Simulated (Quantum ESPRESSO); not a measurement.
## Be5Fe: a ladder in cutoff, mesh and threshold together

One start of Be5Fe is run at each rung of cutoff, mesh and threshold together.

Calculated with Quantum ESPRESSO 7.5; PBE; plane waves with GBRV 1.5 PBE potentials, no spin-orbit coupling (settings of the first rung).

## (1) Set-up

Symmetry: F-43m, No. 216, cubic system. The conventional cell has a = 5.839 Å, b = 5.839 Å, c = 5.839 Å, α = 90.00°, β = 90.00°, γ = 90.00°. Nearest to Be lie 9 Be at 2.05 to 2.42 Å and 3 Fe at 2.42 Å. Nearest to Be lie 12 Be at 2.42 Å and 4 Fe at 2.53 Å. Nearest to Fe lie 16 Be at 2.42 to 2.53 Å. Farther neighbours are not listed.

Structure file:

```
CELL_PARAMETERS angstrom
0.00000 2.91931 2.91931
2.91931 0.00000 2.91931
2.91931 2.91931 0.00000
ATOMIC_POSITIONS crystal
Be 0.87576 0.87576 0.87576
Be 0.87576 0.87576 0.37273
Be 0.87576 0.37273 0.87576
Be 0.37273 0.87576 0.87576
Be 0.50000 0.50000 0.50000
Fe 0.25000 0.25000 0.25000
```

The cell comes from Materials Project 2023-11-01, a database of computed structures, and need not be the stable phase.

## (2) Rung 1, start ferro +

ASE passes magmoms on as starting_magnetization. pw.x reads values of 1 or more as Bohr magnetons; where all are smaller, it reads them as fractions of the valence charge.

The input, pw.py:

```python
from ase import Atoms
from ase.calculators.espresso import Espresso, EspressoProfile

atoms = Atoms(['Be', 'Be', 'Be', 'Be', 'Be', 'Fe'],
    cell=[[0.0, 2.91930543, 2.91930543],
         [2.91930543, 0.0, 2.91930543],
         [2.91930543, 2.91930543, 0.0]],
    scaled_positions=[[0.87575571, 0.87575571, 0.87575571],
         [0.87575571, 0.87575571, 0.37273286],
         [0.87575571, 0.37273286, 0.87575571],
         [0.37273286, 0.87575571, 0.87575571],
         [0.5, 0.5, 0.5],
         [0.25, 0.25, 0.25]],
    pbc=True,
    magmoms=[0.0, 0.0, 0.0, 0.0, 0.0, 2.8])
input_data = {
    'control': {'calculation': 'scf', 'prefix': 'pwscf', 'outdir': './tmp', 'disk_io': 'nowf', 'tprnfor': True, 'tstress': True},
    'system': {'ecutwfc': 22.0, 'ecutrho': 154.0, 'nbnd': 29, 'occupations': 'smearing', 'smearing': 'fd', 'degauss': 0.00734986, 'nspin': 2},
    'electrons': {'conv_thr': 6e-06, 'electron_maxstep': 150, 'mixing_beta': 0.3},
}
atoms.calc = Espresso(
    profile=EspressoProfile(command='mpirun -n 2 pw.x -nk 2', pseudo_dir='pseudo'),
    pseudopotentials={'Fe': 'fe_pbe_v1.5.uspp.F.UPF', 'Be': 'be_pbe_v1.4.uspp.F.UPF'},
    input_data=input_data,
    kpts=(4, 4, 4),
    koffset=(0, 0, 0))
atoms.get_potential_energy()
energy = atoms.calc.results['free_energy']
print(f'free energy: {energy:.6f} eV')
print('site moments (muB):', atoms.get_magnetic_moments().round(3))
```

The input, espresso.pwi:

```
&CONTROL
   calculation      = 'scf'
   tstress          = .true.
   tprnfor          = .true.
   outdir           = './tmp'
   prefix           = 'pwscf'
   disk_io          = 'nowf'
   pseudo_dir       = 'pseudo'
/
&SYSTEM
   nbnd             = 29
   ecutwfc          = 22.0
   ecutrho          = 154.0
   occupations      = 'smearing'
   degauss          = 0.00734986
   smearing         = 'fd'
   nspin            = 2
   starting_magnetization(1) = 0.0
   starting_magnetization(2) = 2.8
   ntyp             = 2
   nat              = 6
   ibrav            = 0
/
&ELECTRONS
   electron_maxstep = 150
   conv_thr         = 6e-06
   mixing_beta      = 0.3
/
&IONS
/
&CELL
/
&FCP
/
&RISM
/
ATOMIC_SPECIES
Be  9.0121831 be_pbe_v1.4.uspp.F.UPF
Fe  55.845 fe_pbe_v1.5.uspp.F.UPF

K_POINTS automatic
4 4 4  0 0 0

CELL_PARAMETERS angstrom
0.00000000000000 2.91930543000000 2.91930543000000
2.91930543000000 0.00000000000000 2.91930543000000
2.91930543000000 2.91930543000000 0.00000000000000

ATOMIC_POSITIONS angstrom
Be  5.1131967991 5.1131967991 5.1131967991  
Be  3.6447194617 3.6447194617 5.1131967991  
Be  3.6447194617 5.1131967991 3.6447194617  
Be  5.1131967991 3.6447194617 3.6447194617  
Be  2.9193054300 2.9193054300 2.9193054300  
Fe  1.4596527150 1.4596527150 1.4596527150
```

Launch:

```
> OMP_NUM_THREADS=1 python3 pw.py > pw.log
```

What it wrote:

```text
free energy: -5314.916247 eV
site moments (muB): [-0.008 -0.008 -0.008 -0.008  0.     1.225]

--- espresso.pwo ---
Program PWSCF v.7.5 starts

Warning: card &CELL ignored
Warning: card &FCP ignored
Warning: card &RISM ignored

     Message from routine setup:
     using ibrav=0 with symmetry is DISCOURAGED, use correct ibrav instead

     K-points division:     npool     =       2
     Subspace diagonalization in iterative solution of the eigenvalue problem:

     bravais-lattice index     =            0
     lattice parameter (alat)  =       7.8018  a.u.
     unit-cell volume          =     335.7880 (a.u.)^3
     number of atoms/cell      =            6
     number of atomic types    =            2
     number of electrons       =        36.00
     number of Kohn-Sham states=           29
     kinetic-energy cutoff     =      22.0000  Ry
     charge density cutoff     =     154.0000  Ry
     scf convergence threshold =      6.0E-06
     mixing beta               =       0.3000
     number of iterations used =            8  plain     mixing
     Exchange-correlation=  SLA  PW   PBX  PBC
                           (   1   4   3   4   0   0   0)

     celldm(1)=   7.801775  celldm(2)=   0.000000  celldm(3)=   0.000000
     celldm(4)=   0.000000  celldm(5)=   0.000000  celldm(6)=   0.000000

     crystal axes: (cart. coord. in units of alat)
               a(1) = (   0.000000   0.707107   0.707107 )
               a(2) = (   0.707107   0.000000   0.707107 )
               a(3) = (   0.707107   0.707107   0.000000 )

     reciprocal axes: (cart. coord. in units 2 pi/alat)
               b(1) = ( -0.707107  0.707107  0.707107 )
               b(2) = (  0.707107 -0.707107  0.707107 )
               b(3) = (  0.707107  0.707107 -0.707107 )

     PseudoPot. # 1 for Be read from file:
     be_pbe_v1.4.uspp.F.UPF
     Pseudo is Ultrasoft, Zval =  4.0

     PseudoPot. # 2 for Fe read from file:
     fe_pbe_v1.5.uspp.F.UPF
     Pseudo is Ultrasoft + core correction, Zval = 16.0

     atomic species   valence    mass     pseudopotential
     Be                4.00     9.01218     Be( 1.00)
     Fe               16.00    55.84500     Fe( 1.00)

     Starting magnetic structure
     atomic species   magnetization
     Be              0.000
     Fe              0.175

     24 Sym. Ops. (no inversion) found

   Cartesian axes

     site n.     atom                  positions (alat units)
         1        Be     tau(   1) = (   1.2385056   1.2385056   1.2385056  )
         2        Be     tau(   2) = (   0.8828147   0.8828147   1.2385056  )
         3        Be     tau(   3) = (   0.8828147   1.2385056   0.8828147  )
         4        Be     tau(   4) = (   1.2385056   0.8828147   0.8828147  )
         5        Be     tau(   5) = (   0.7071068   0.7071068   0.7071068  )
         6        Fe     tau(   6) = (   0.3535534   0.3535534   0.3535534  )

     number of k points=     8  Fermi-Dirac smearing, width (Ry)=  0.0073
                       cart. coord. in units 2pi/alat
        k(    1) = (   0.0000000   0.0000000   0.0000000), wk =   0.0156250
        k(    2) = (   0.1767767   0.1767767  -0.1767767), wk =   0.1250000
        k(    3) = (  -0.3535534  -0.3535534   0.3535534), wk =   0.0625000
        k(    4) = (   0.3535534   0.0000000   0.0000000), wk =   0.0937500
        k(    5) = (  -0.1767767  -0.5303301   0.5303301), wk =   0.3750000
        k(    6) = (   0.0000000  -0.3535534   0.3535534), wk =   0.1875000
        k(    7) = (  -0.7071068   0.0000000   0.0000000), wk =   0.0468750
        k(    8) = (  -0.7071068   0.3535534   0.0000000), wk =   0.0937500

     Dense  grid:    10849 G-vectors     FFT dimensions: (  32,  32,  32)

     Smooth grid:     4645 G-vectors     FFT dimensions: (  24,  24,  24)

     Check: negative core charge=   -0.000037
     Generating pointlists ...
     new r_m :   0.2050 (alat units)  1.5994 (a.u.) for type    1
     new r_m :   0.2417 (alat units)  1.8858 (a.u.) for type    2

     Initial potential from superposition of free atoms

     starting charge      34.9992, renormalised to      36.0000
     Starting wfcs are   38 randomized atomic wfcs

     Self-consistent Calculation

     iteration #  1     ecut=    22.00 Ry     beta= 0.30
     Davidson diagonalization with overlap
     ethr =  1.00E-02,  avg # of iterations =  2.2

     total energy              =    -390.32278431 Ry
     estimated scf accuracy    <       1.14339349 Ry

     total magnetization       =     2.00 Bohr mag/cell
     absolute magnetization    =     2.32 Bohr mag/cell

     iteration #  2     ecut=    22.00 Ry     beta= 0.30
     Davidson diagonalization with overlap
     ethr =  3.18E-03,  avg # of iterations =  2.0

     total energy              =    -390.33985590 Ry
     estimated scf accuracy    <       4.33347582 Ry

     total magnetization       =     0.60 Bohr mag/cell
     absolute magnetization    =     0.76 Bohr mag/cell

     [... further iterations left out ...]

     iteration #  9     ecut=    22.00 Ry     beta= 0.30
     Davidson diagonalization with overlap
     ethr =  1.02E-06,  avg # of iterations =  1.4

     total energy              =    -390.63914730 Ry
     estimated scf accuracy    <       0.00001609 Ry

     total magnetization       =     1.26 Bohr mag/cell
     absolute magnetization    =     1.47 Bohr mag/cell

     iteration # 10     ecut=    22.00 Ry     beta= 0.30
     Davidson diagonalization with overlap
     ethr =  4.47E-08,  avg # of iterations =  1.4

     Magnetic moment per site  (integrated on atomic sphere of radius R)
     atom   1 (R=0.205)  charge=  2.9220  magn= -0.0076
     atom   2 (R=0.205)  charge=  2.9220  magn= -0.0076
     atom   3 (R=0.205)  charge=  2.9220  magn= -0.0076
     atom   4 (R=0.205)  charge=  2.9220  magn= -0.0076
     atom   5 (R=0.205)  charge=  2.7028  magn=  0.0004
     atom   6 (R=0.242)  charge= 14.3925  magn=  1.2247

     End of self-consistent calculation

     [... lines left out ...]
     the Fermi energy is    10.2807 ev

!    total energy              =    -390.63917315 Ry
     estimated scf accuracy    <       0.00000589 Ry
     smearing contrib. (-TS)   =      -0.00693933 Ry
     internal energy E=F+TS    =    -390.63223382 Ry

     The total energy is F=E-TS. E is the sum of the following terms:
     one-electron contribution =    -239.67757123 Ry
     hartree contribution      =     110.72614261 Ry
     xc contribution           =     -54.30993712 Ry
     ewald contribution        =    -207.37086808 Ry

     total magnetization       =     1.25 Bohr mag/cell
     absolute magnetization    =     1.46 Bohr mag/cell

     convergence has been achieved in  10 iterations

     Forces acting on atoms (cartesian axes, Ry/au):

     atom    1 type  1   force =     0.00113905    0.00113905    0.00113905
     atom    2 type  1   force =    -0.00113905   -0.00113905    0.00113905
     atom    3 type  1   force =    -0.00113905    0.00113905   -0.00113905
     atom    4 type  1   force =     0.00113905   -0.00113905   -0.00113905
     atom    5 type  1   force =    -0.00000000   -0.00000000    0.00000000
     atom    6 type  2   force =    -0.00000000   -0.00000000    0.00000000

     Total force =     0.003946     Total SCF correction =     0.000171

     Computing stress (Cartesian axis) and pressure

          total   stress  (Ry/bohr**3)                   (kbar)     P=    -2097.96
  -0.01426161   0.00000000  -0.00000000        -2097.96        0.00       -0.00
   0.00000000  -0.01426161  -0.00000000            0.00    -2097.96       -0.00
  -0.00000000  -0.00000000  -0.01426161           -0.00       -0.00    -2097.96

=------------------------------------------------------------------------------=
   JOB DONE.
=------------------------------------------------------------------------------=
```

It took 5.3 s on 2 MPI ranks of AMD EPYC 7B13 (Zen 3), shared host; peak memory 0.23 GiB.

Spin moment in the atom's sphere by atom:

```csv
atom,spin moment in the atom's sphere (μB)
Be1,-0.01
Be2,-0.01
Be3,-0.01
Be4,-0.01
Be5,0.00
Fe6,1.22
```

This step gave:

| Quantity | Value |
| --- | --- |
| magnetization | 1.247 μB |
| final state | ferromagnetic |

## (3) Rung 2, start ferro +

Changes to pw.py since step 2:

```diff
@@ -17,4 +17,4 @@
     'control': {'calculation': 'scf', 'prefix': 'pwscf', 'outdir': './tmp', 'disk_io': 'nowf', 'tprnfor': True, 'tstress': True},
-    'system': {'ecutwfc': 22.0, 'ecutrho': 154.0, 'nbnd': 29, 'occupations': 'smearing', 'smearing': 'fd', 'degauss': 0.00734986, 'nspin': 2},
-    'electrons': {'conv_thr': 6e-06, 'electron_maxstep': 150, 'mixing_beta': 0.3},
+    'system': {'ecutwfc': 30.0, 'ecutrho': 210.0, 'nbnd': 29, 'occupations': 'smearing', 'smearing': 'fd', 'degauss': 0.00734986, 'nspin': 2},
+    'electrons': {'conv_thr': 6e-07, 'electron_maxstep': 150, 'mixing_beta': 0.3},
 }
@@ -24,3 +24,3 @@
     input_data=input_data,
-    kpts=(4, 4, 4),
+    kpts=(6, 6, 6),
     koffset=(0, 0, 0))
```

Launch:

```
> OMP_NUM_THREADS=1 python3 pw.py > pw.log
```

What it wrote:

```text
     [... lines left out ...]
free energy: -5327.483993 eV
site moments (muB): [-0.    -0.    -0.    -0.     0.005  1.454]
--- espresso.pwo ---
Program PWSCF v.7.5 starts
     [... lines left out ...]
     number of atoms/cell      =            6
     [... lines left out ...]
     number of electrons       =        36.00
     number of Kohn-Sham states=           29
     kinetic-energy cutoff     =      30.0000  Ry
     charge density cutoff     =     210.0000  Ry
     scf convergence threshold =      6.0E-07
     [... lines left out ...]
     24 Sym. Ops. (no inversion) found
     [... lines left out ...]
     number of k points=    16  Fermi-Dirac smearing, width (Ry)=  0.0073
     [... lines left out ...]
     iteration # 11     ecut=    30.00 Ry     beta= 0.30
     [... lines left out ...]
     Magnetic moment per site  (integrated on atomic sphere of radius R)
     atom   1 (R=0.205)  charge=  2.9246  magn= -0.0004
     atom   2 (R=0.205)  charge=  2.9246  magn= -0.0004
     atom   3 (R=0.205)  charge=  2.9246  magn= -0.0004
     atom   4 (R=0.205)  charge=  2.9246  magn= -0.0004
     atom   5 (R=0.205)  charge=  2.7051  magn=  0.0051
     atom   6 (R=0.242)  charge= 14.3243  magn=  1.4536
     [... lines left out ...]
     the Fermi energy is    10.2348 ev
!    total energy              =    -391.56288555 Ry
     estimated scf accuracy    <       0.00000007 Ry
     smearing contrib. (-TS)   =      -0.00729801 Ry
     [... lines left out ...]
     total magnetization       =     1.58 Bohr mag/cell
     absolute magnetization    =     1.72 Bohr mag/cell
     convergence has been achieved in  11 iterations
     [... lines left out ...]
     Total force =     0.003797     Total SCF correction =     0.000197
     [... lines left out ...]
          total   stress  (Ry/bohr**3)                   (kbar)     P=     -192.40
     [... lines left out ...]
```

Elapsed: 11 s, on 2 MPI ranks; peak memory 0.27 GiB; 20 s of CPU time.

Spin moment in the atom's sphere by atom:

```csv
atom,spin moment in the atom's sphere (μB)
Be1,0.00
Be2,0.00
Be3,0.00
Be4,0.00
Be5,0.01
Fe6,1.45
```

This step gave:

| Quantity | Value |
| --- | --- |
| magnetization | 1.579 μB |
| final state | ferromagnetic |

(Part 1 of 2 ends here.)

[Logs and program files are shortened in this print: banners, set-up blocks, solver, clock and traceback lines can be left out without a mark of their own.]

[Logs are printed without paths, hosts, clocks, repeated set-up lines and the standing remarks that a program may print on its own settings, such as how far it seeks lower states.]

[Hosts, paths, dates, database ids (printed as entryN), source tags and the programs' standing remarks are cut or masked in the printed files.]

[Where a cell is said to come from a database of computed structures, the database is the Materials Project.]
